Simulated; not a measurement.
# Quasiparticle gap of InSe (layers cut from the bulk crystal)

Wanted: the gap of InSe (layers cut from the bulk crystal) with a many-body correction, and the time that it takes.

Main program and level: unnamed code; PBE, then G0W0 on it, plane waves, PAW.

Most raw output is cut from this account.

### Step 1. The structure

The cell holds 12 atoms: 6 Se and 6 In. Its edges and angles: a = 4.047 Å, b = 4.047 Å, c = 73.900 Å, α = 90.0°, β = 90.0°, γ = 120.0°. It derives from InSe. Regions: layer 1, 4 atoms (2 Se and 2 In); layer 2, 4 atoms (2 Se and 2 In); layer 3, 4 atoms (2 Se and 2 In). Vacuum lies along c.

As a file:

```cif
data_structure
_symmetry_space_group_name_H-M 'P 1'
_symmetry_Int_Tables_number 1
_cell_length_a 4.0473
_cell_length_b 4.0473
_cell_length_c 73.9000
_cell_angle_alpha 90.000
_cell_angle_beta 90.000
_cell_angle_gamma 120.000
_cell_volume 1048.36
loop_
_atom_site_label
_atom_site_type_symbol
_atom_site_fract_x
_atom_site_fract_y
_atom_site_fract_z
_atom_site_occupancy
Se1 Se 0.33333 0.66667 0.34195 1
In2 In 0.66667 0.33333 0.35896 1
In3 In 0.66667 0.33333 0.39677 1
Se4 Se 0.33333 0.66667 0.41377 1
Se5 Se 0.66667 0.33333 0.46409 1
In6 In 0.00000 0.00000 0.48109 1
In7 In 0.00000 0.00000 0.51891 1
Se8 Se 0.66667 0.33333 0.53591 1
Se9 Se 0.33333 0.66667 0.58623 1
In10 In 0.66667 0.33333 0.60323 1
In11 In 0.66667 0.33333 0.64104 1
Se12 Se 0.33333 0.66667 0.65805 1
```

The start is a generated structure, not a measured one. At the settings of the band run the largest force is still 0.08 eV/Å. The default PAW set here is soft_2. Its files were made with PBE. The Coulomb interaction is cut off across the vacuum.

### Step 2. Relaxing the structure

The structure is relaxed first.

This step: DFT, PBE-D3(BJ), plane waves, PAW.

input.yaml reads:

```yaml
crystal:
  lattice:
    - [4.0473293151, 0.0, 0.0]
    - [-2.0236646575, 3.5050900044, 0.0]
    - [0.0, 0.0, 73.9]
  atoms:
    - { symbol: Se, position: [0.33333333, 0.66666666, 0.3419528474] }
    - { symbol: In, position: [0.66666667, 0.33333334, 0.358956825] }
    - { symbol: In, position: [0.66666667, 0.33333334, 0.3967662489] }
    - { symbol: Se, position: [0.33333333, 0.66666666, 0.4137702264] }
    - { symbol: Se, position: [0.66666667, 0.33333334, 0.4640874548] }
    - { symbol: In, position: [0.0, 0.0, 0.4810945082] }
    - { symbol: In, position: [0.0, 0.0, 0.5189054918] }
    - { symbol: Se, position: [0.66666667, 0.33333334, 0.5359125452] }
    - { symbol: Se, position: [0.33333333, 0.66666666, 0.5862297736] }
    - { symbol: In, position: [0.66666667, 0.33333334, 0.6032337511] }
    - { symbol: In, position: [0.66666667, 0.33333334, 0.641043175] }
    - { symbol: Se, position: [0.33333333, 0.66666666, 0.6580471526] }
  periodic: [true, true, false]
kpoints:
  mp_grid: { grid: [6, 6, 1] }
hamiltonian:
  xc: pbe
  dispersion: d3bj
scf:
  occupations: { method: fermi_dirac, width: 0.02 }
relax:
  f_tol: 0.01
  max_steps: 100
  cell: {}
```

The run is started by

```console
> dft run input.yaml --threads 3 --pin off --max-ram 92160MiB --backend cuda --events-out ev --progress --plain --runs-dir out --devices 1 --max-vram 13GiB
```

Run time: 31 s. Hardware: 1 × NVIDIA H100 80GB HBM3 (shared by 6 runs) with 3 threads of AMD EPYC 7R13 (Zen 3), shared host; peak memory 1.2 GiB.

The steps of the relaxation:

| step | energy less that of the first step (eV) | largest force component (eV/Å) | volume (Å³) |
| --- | --- | --- | --- |
| 1 | 0.0000 | 0.2465 | 1048.36 |
| 2 | -0.0109 | 0.3215 | 1030.92 |
| 3 | -0.0851 | 0.0496 | 1035.36 |
| 4 | -0.1192 | 0.0377 | 1034.64 |
| 5 | -0.1408 | 0.0222 | 1036.51 |
| 6 | -0.1442 | 0.0149 | 1041.03 |
| 7 | -0.1448 | 0.0034 | 1041.66 |
| 8* | -0.1443 | 0.0034 | 1041.66 |

Relaxation steps marked * repeat the geometry before them on a plane-wave basis chosen anew for their cell, so energy and pressure can jump there.

The run keeps the 12 symmetry operations that it works with, so distortions that break them were not tested.

| cell as run | before | after | change |
| --- | --- | --- | --- |
| a (Å) | 4.047 | 4.034 | -0.3 % |
| b (Å) | 4.047 | 4.034 | -0.3 % |

The atoms that moved most (Å, along periodic axes as changes of fractional coordinates times the final cell, across vacuum about the mean position):

| atom | dx | dy | dz | length |
| --- | --- | --- | --- | --- |
| Se9 | 0.000 | 0.000 | -0.742 | 0.742 |
| Se4 | 0.000 | 0.000 | 0.742 | 0.742 |
| In11 | 0.000 | 0.000 | -0.712 | 0.712 |
| In2 | 0.000 | 0.000 | 0.712 | 0.712 |
| In10 | 0.000 | 0.000 | -0.712 | 0.712 |
| In3 | 0.000 | 0.000 | 0.712 | 0.712 |
| Se12 | 0.000 | 0.000 | -0.679 | 0.679 |
| Se1 | 0.000 | 0.000 | 0.679 | 0.679 |

Final coordinates:

```cif
data_structure
_symmetry_space_group_name_H-M 'P 1'
_symmetry_Int_Tables_number 1
_cell_length_a 4.0344
_cell_length_b 4.0344
_cell_length_c 73.9000
_cell_angle_alpha 90.000
_cell_angle_beta 90.000
_cell_angle_gamma 120.000
_cell_volume 1041.66
loop_
_atom_site_label
_atom_site_type_symbol
_atom_site_fract_x
_atom_site_fract_y
_atom_site_fract_z
_atom_site_occupancy
Se1 Se 0.33333 0.66667 0.35114 1
In2 In 0.66667 0.33333 0.36860 1
In3 In 0.66667 0.33333 0.40640 1
Se4 Se 0.33333 0.66667 0.42381 1
Se5 Se 0.66667 0.33333 0.46374 1
In6 In 0.00000 0.00000 0.48111 1
In7 In 0.00000 0.00000 0.51889 1
Se8 Se 0.66667 0.33333 0.53626 1
Se9 Se 0.33333 0.66667 0.57619 1
In10 In 0.66667 0.33333 0.59360 1
In11 In 0.66667 0.33333 0.63140 1
Se12 Se 0.33333 0.66667 0.64886 1
```

The program's warnings for this run: band table not solved further.

### Step 3. Bands along the symmetry lines

Levels along a band path and on the mesh show where this functional puts the band edges.

This step: DFT, PBE, plane waves, PAW.

The cell differs from the one that the last finished run ended in (c 73.900 → 67.200 Å).

input.yaml reads:

```yaml
crystal:
  lattice:
    - [4.0343717176, 0.0, 0.0]
    - [-2.0171858588, 3.4938683957, 0.0]
    - [0.0, 0.0, 67.2]
  atoms:
    - { symbol: Se, position: [0.3333333333, 0.6666666667, 0.3362946616] }
    - { symbol: In, position: [0.6666666667, 0.3333333333, 0.3554941913] }
    - { symbol: In, position: [0.6666666667, 0.3333333333, 0.3970705408] }
    - { symbol: Se, position: [0.3333333333, 0.6666666667, 0.4162101768] }
    - { symbol: Se, position: [0.6666666667, 0.3333333333, 0.4601272497] }
    - { symbol: In, position: [0.0, 0.0, 0.4792241869] }
    - { symbol: In, position: [0.0, 0.0, 0.5207758131] }
    - { symbol: Se, position: [0.6666666667, 0.3333333333, 0.5398727503] }
    - { symbol: Se, position: [0.3333333333, 0.6666666667, 0.5837898232] }
    - { symbol: In, position: [0.6666666667, 0.3333333333, 0.6029294592] }
    - { symbol: In, position: [0.6666666667, 0.3333333333, 0.6445058087] }
    - { symbol: Se, position: [0.3333333333, 0.6666666667, 0.6637053384] }
  periodic: [true, true, false]
kpoints:
  mp_grid: { grid: [6, 6, 1] }
  band_path:
    path:
      - [0, 0, 0]
      - [0.5, 0, 0]
      - [0.3333333333333, 0.3333333333333, 0]
      - [0, 0, 0]
    npoints: 10
hamiltonian:
  xc: pbe
scf:
  occupations: { method: fermi_dirac, width: 0.02 }
  n_extra_bands: 8
output:
  eigenvalues: true
  forces: true
  stress: true
  write_density: true
  write_potential: true
  elf: true
  volumetric_format: npy
```

It took 12 s on 1 × NVIDIA H100 80GB HBM3 (shared by 6 runs) with 3 threads; peak memory 1.4 GiB; 21 s of CPU time.

This step gave:

* filled bands: 87
* gap: 0.7836 eV
* valence top at: k = (0.100, 0.000, 0.000)
* conduction bottom at: Γ
* least direct gap: 0.8419 eV
* cell height: 67.2 Å
* thickness between outer atoms: 22.00 Å
* ionisation potential (top face): 5.480 eV
* electron affinity (top face): 4.696 eV

Over mesh and path the gap is 0.784 eV, from k = (0.100, 0.000, 0.000) to k = Γ. The least direct gap found is 0.842 eV, at k = Γ. On the 6×6×1 mesh alone the same run gives 0.842 eV, so that mesh misses an edge of PBE: 0.842 − 0.784 = +0.058 eV.

Electronic bands along the path, in eV, zero at the top of the highest nominally filled band:

| point | band 84 | band 85 | band 86 | band 87 | band 88 | band 89 | band 90 | band 91 |
| --- | --- | --- | --- | --- | --- | --- | --- | --- |
| Γ | -0.87 | -0.87 | -0.61 | -0.06 | 0.78 | 1.33 | 1.75 | 2.31 |
| halfway | -1.34 | -0.72 | -0.54 | -0.39 | 2.06 | 2.15 | 2.29 | 2.33 |
| M | -1.75 | -1.48 | -1.41 | -1.28 | 1.46 | 1.55 | 1.78 | 1.79 |
| halfway | -1.73 | -1.43 | -1.37 | -1.32 | 1.97 | 2.13 | 2.14 | 2.23 |
| K | -1.77 | -1.61 | -1.49 | -1.38 | 1.94 | 2.05 | 2.08 | 2.54 |
| halfway | -1.63 | -0.69 | -0.60 | -0.52 | 2.38 | 2.49 | 2.58 | 2.76 |
| Γ | -0.87 | -0.87 | -0.61 | -0.06 | 0.78 | 1.33 | 1.75 | 2.31 |

Electrostatic potential energy in the ca plane at fractional y = 0.333, with atoms of In and Se within 0.2 Å of it. With pseudopotentials it is smooth inside the atoms' cores, unlike the true potential.

Ten even steps from '0' (-46 eV) to '9' (0 eV), each cell a mean:
```
99999999999999999999988767899876688999999987
99999999999999999999974213788731247899999744
99999999999999999999861000488400016899998556
99999999999999999999850000377300005899997567
99999999999999999999862001588510026899998556
99999999999999999999985324788742358999999755
99999999999999999999988778899887788999999987
99999999999999999999888889999998888899999999
99999999999999999998889999999999998889999999
99999999999999999998889999999999998889999999
99999999999999999999988889999998888899999999
```
Columns run along c (16.0 Å, from fractional 0.23 to 0.46 of the cell; values clipped at the 3rd and 97th percentile), rows up along a (4.0 Å). Atoms in or near the plane, at fractional coordinates: In at (0.36, 0.67), In at (0.40, 0.67), Se at (0.46, 0.67).

ELF in the ca plane at fractional y = 0.333, with atoms of In and Se within 0.2 Å of it. It is the smooth field of the valence electrons, not physical close to the nuclei.

Ten even steps from '0' (0.00) to '9' (0.85), each cell a mean:
```
00000000000000001234542222355322224442014888
00000000000000000012222223355332222210038998
00000000000000000001122001355310022110069974
00000000000000000001121000244200012100179961
00000000000000000001122001355310022110059985
00000000000000000012222223355332222220037998
00000000000000001245543222344322234542004788
00000000000000013567775322222222357775201245
00000000000000124678876421000012467887300001
00000000000000024678876421000012467887300011
00000000000000013467775322222222357765101355
```
Columns run along c (16.0 Å, from fractional 0.23 to 0.46 of the cell), rows up along a (4.0 Å). Atoms in or near the plane, at fractional coordinates: In at (0.36, 0.67), In at (0.40, 0.67), Se at (0.46, 0.67).

### Step 4. One-shot GW

G0W0 replaces the xc potential by a self-energy built once from the orbitals of the start. Levels are corrected in the window of bands that the input names, at points of the mesh.

This step: G0W0 on PBE, plane waves, PAW.

input.yaml, the sections that differ from step 3:

```yaml
kpoints:
  mp_grid: { grid: [6, 6, 1] }
scf:
  occupations: { method: fixed }
  convergence: { dr2_threshold: 1.0e-10 }
gw:
  n_empty_bands: 1259
  ecut_chi: 70.0
  qp_bands: [v4, c4]
  qp_kpoints: band_edges
  screening: { model: contour_deformation }
# crystal, hamiltonian: as in step 3
# output: removed
```

Wall time 3.4 min (1 × NVIDIA H100 80GB HBM3 (shared by 6 runs) with 3 threads); peak memory 6.7 GiB.

Numbers from this step:

* bands summed: 1346
* plane waves in the screening matrix: 1261
* q-points in the mesh: 36
* G0W0 gap over the corrected points: 1.359 eV
* k of the valence top: 0, 0, 0
* k of the conduction bottom: 0, 0, 0
* starting gap on the mesh: 0.8419 eV
* Z at the valence top: 0.7525
* Z at the conduction bottom: 0.7758
* least direct G0W0 gap over the corrected points: 1.359 eV

Over all 7 irreducible mesh points the G0W0 gap is 1.359 eV, direct, at k = Γ. The PBE gap of this run on the mesh is 0.842 eV. The two states that bound the G0W0 gap lie that far apart at the start, so the correction of the gap is 1.359 − 0.842 = +0.517 eV. The program marks 2 of the 56 corrected levels as in doubt (Σc rises), neither edge state among them.

Labels follow the order of the start: v1 is the top filled band, c1 the lowest empty one; levels that stay degenerate share a row, the window can cut a multiplet, doubted levels are not marked in this list, bands outside the window were not corrected, and the list may be a part of the corrected levels. Levels before and after the correction, in eV, zero at the valence-band top of each column:

|  | conduction bottom | valence top |
| --- | --- | --- |
| Kohn-Sham | 0.84 | 0.00 |
| G0W0 | 1.36 | 0.00 |

|  | level | occupation | energy (eV) |
| --- | --- | --- | --- |
| Kohn-Sham | Γ v4-v3 | 2 | -0.817 |
| Kohn-Sham | Γ v2 | 2 | -0.551 |
| Kohn-Sham | Γ v1 | 2 | 0.000 |
| Kohn-Sham | Γ c1 | 0 | 0.842 |
| Kohn-Sham | Γ c2 | 0 | 1.389 |
| Kohn-Sham | Γ c3 | 0 | 1.809 |
| Kohn-Sham | Γ c4 | 0 | 2.364 |
| G0W0 | Γ v4-v3 | 2 | -0.988 |
| G0W0 | Γ v2 | 2 | -0.760 |
| G0W0 | Γ v1 | 2 | 0.000 |
| G0W0 | Γ c1 | 0 | 1.359 |
| G0W0 | Γ c2 | 0 | 2.062 |
| G0W0 | Γ c3 | 0 | 2.519 |
| G0W0 | Γ c4 | 0 | 3.046 |

The parts of the quasiparticle energy for the two states that bound the G0W0 gap, in eV on the run's own scale (QP = start + Σx + Σc − Vxc, with Σc at the quasiparticle energy):

| edge | k | band | start | Σx | Σc | Vxc | Z | QP |
| --- | --- | --- | --- | --- | --- | --- | --- | --- |
| valence top | Γ | 87 | −5.538 | −15.217 | 0.849 | −14.084 | 0.752 | −5.823 |
| conduction bottom | Γ | 88 | −4.696 | −10.678 | −2.699 | −13.610 | 0.776 | −4.464 |

### Step 5. Spin-orbit coupling

This run has two-component orbitals with spin-orbit coupling.

This step: DFT, PBE with spin-orbit coupling, plane waves, PAW.

input.yaml: that of step 4 with these lines changed.

```diff
@@ -21,2 +21,9 @@
   mp_grid: { grid: [6, 6, 1] }
+  band_path:
+    path:
+      - [0.0, 0.0, 0.0]
+      - [0.5, 0.0, 0.0]
+      - [0.3333333333, 0.3333333333, 0.0]
+      - [0.1, 0.0, 0.0]
+    npoints: 1
 hamiltonian:
@@ -24,9 +31,10 @@
 scf:
-  occupations: { method: fixed }
-  convergence: { dr2_threshold: 1.0e-10 }
-gw:
-  n_empty_bands: 1259
-  ecut_chi: 70.0
-  qp_bands: [v4, c4]
-  qp_kpoints: band_edges
-  screening: { model: contour_deformation }
+  occupations: { method: fermi_dirac, width: 0.02 }
+  n_extra_bands: 16
+magnetization:
+  noncollinear: true
+  spin_orbit: true
+output:
+  eigenvalues: true
+  forces: true
+  stress: true
```

The job ended after 12 s (1 × NVIDIA H100 80GB HBM3 (shared by 6 runs) with 3 threads; peak memory 1.7 GiB).

Numbers from this step:

```
gap                             : 0.7706 eV
valence top at                  : k = (0.100, 0.000, 0.000)
conduction bottom at            : Γ
least direct gap                : 0.8145 eV
cell height                     : 67.2 Å
thickness between outer atoms   : 22.00 Å
ionisation potential (top face) : 5.457 eV
electron affinity (top face)    : 4.687 eV
```

Over mesh and listed points the gap is 0.771 eV, from k = (0.100, 0.000, 0.000) to k = Γ. The least direct gap found is 0.814 eV, at k = Γ. On the 6×6×1 mesh alone the same run gives 0.814 eV, so that mesh misses an edge of PBE+SOC: 0.814 − 0.771 = +0.043 eV. PBE+SOC against PBE: 0.771 − 0.784 = −0.013 eV, with the same mesh, set of files (read in its fully relativistic form for the spin-orbit run) and cutoff, and both edges at the same k points. The spin-orbit run sees mesh and listed points alone, so its gap is an upper bound: the coupling can move an edge off these points, the more so as this crystal has no centre of inversion, and the change over the zone, its sign included where it is small, is not known.

### Step 6. The runs together

Each gap is the least one over the points named; times are wall times on shared hosts, not benchmarks. A G0W0 time includes the run's own self-consistent start. Runs with listed points see these and the mesh alone, so an edge that moves elsewhere is missed. Rows marked * are further runs, not shown as steps, whose inputs differ from the G0W0 step on the same start in the columns given; solver thresholds can differ too.

| level | mesh | files, cutoff | bands summed, screening | points | gap (eV) | valence top | conduction bottom | least direct gap (eV) | time |
| --- | --- | --- | --- | --- | --- | --- | --- | --- | --- |
| PBE | 6×6×1 | soft_2 PAW, 420 eV | - | mesh and path | 0.784 | (0.100, 0.000, 0.000) | Γ | 0.842 | 12 s |
| PBE+SOC | 6×6×1 | soft_2 PAW, 420 eV | - | mesh and listed points | 0.771 | (0.100, 0.000, 0.000) | Γ | 0.814 | 12 s |
| G0W0@PBE* | 6×6×1 | soft_2 PAW, 420 eV | 590, 38 eV | all 7 irreducible mesh points | 1.337 | Γ | Γ | 1.337 | 79 s |
| G0W0@PBE | 6×6×1 | soft_2 PAW, 420 eV | 1346, 70 eV | all 7 irreducible mesh points | 1.359 | Γ | Γ | 1.359 | 3.4 min |

### Step 7. What came out

* PBE gap over mesh and path: 0.784 eV, from k = (0.100, 0.000, 0.000) to k = Γ
* G0W0@PBE gap over all 7 irreducible mesh points: 1.359 eV, direct, at k = Γ
* PBE+SOC gap over mesh and listed points: 0.771 eV
* GW settings: 6×6×1 mesh, 1259 empty bands, screening to 70 eV
* known limits: finite bands, screening cutoff and k mesh; no spin-orbit coupling in G0W0; d shells not analysed; screening cutoff under 40 eV in some runs

Over all 7 irreducible mesh points the G0W0 gap is 1.359 eV, direct, at k = Γ. The PBE gap of this run on the mesh is 0.842 eV. The two states that bound the G0W0 gap lie that far apart at the start, so the correction of the gap is 1.359 − 0.842 = +0.517 eV. The valence state moves by −5.823 − (−5.538) = −0.285 eV and the conduction state by −4.464 − (−4.696) = +0.232 eV, on the run's own scale; with 590 bands the edge states move by +0.002 and +0.497 eV, so the split between the edges depends on the bands and cutoff. Over mesh and path, PBE puts the valence top at k = (0.100, 0.000, 0.000), where no G0W0 correction was computed. The G0W0 gap over the whole zone is therefore not known from this run; at its settings it can only be equal to or under the 1.359 eV found, and no correction is carried over from another point. For the start itself the gap is 0.784 eV over mesh and path and 0.842 eV on the mesh of the G0W0 run. From 590 bands and 38 eV to 1346 bands and 70 eV the gap moves by 1.359 − 1.337 = +0.022 eV; bands and screening cutoff rise together, so their parts are not told apart. Two runs can't test a law of convergence, so the limit is not known. PBE+SOC against PBE: 0.771 − 0.784 = −0.013 eV, with the same mesh, set of files (read in its fully relativistic form for the spin-orbit run) and cutoff, and both edges at the same k points. The spin-orbit run sees mesh and listed points alone, so its gap is an upper bound: the coupling can move an edge off these points, the more so as this crystal has no centre of inversion, and the change over the zone, its sign included where it is small, is not known. What spin-orbit coupling does to the G0W0 levels was not computed, so no sum with the G0W0 gap is formed. For the G0W0 step: the program marks 2 of the 56 corrected levels as in doubt (Σc rises), neither edge state among them. The G0W0 runs are scalar-relativistic. One-shot GW is known to converge slowly in bands for compounds with shallow d shells. The cell holds In; the filling of the d shell and its place against the gap were not analysed here. No pair of G0W0 runs that differ in the mesh alone is shown (6×6×1 is a supercell whose nearest images lie 24 Å apart), so the error from the mesh is not known here. G0W0 is shown with one set of atomic data (soft_2 PAW), so the error from the files is not known here. A screening cutoff under 40 eV is crude: G0W0@PBE with 590 bands at 38 eV.

[Paths, hosts, dates, memory and timing lines, banners, echoed tables and standing remarks are left out of the program output.]

[Logs are printed without paths, hosts, clocks, repeated set-up lines and the standing remarks that a program may print on its own settings, such as how far it seeks lower states.]

[Runs of the session that timed out or met a known fault of the program may be left out.]

[Cells called generated may have been cut or substituted from an entry of the Crystallography Open Database or the Materials Project.]

[Hosts, paths, dates, database ids (printed as entryN), source tags and the programs' standing remarks are cut or masked in the printed files.]
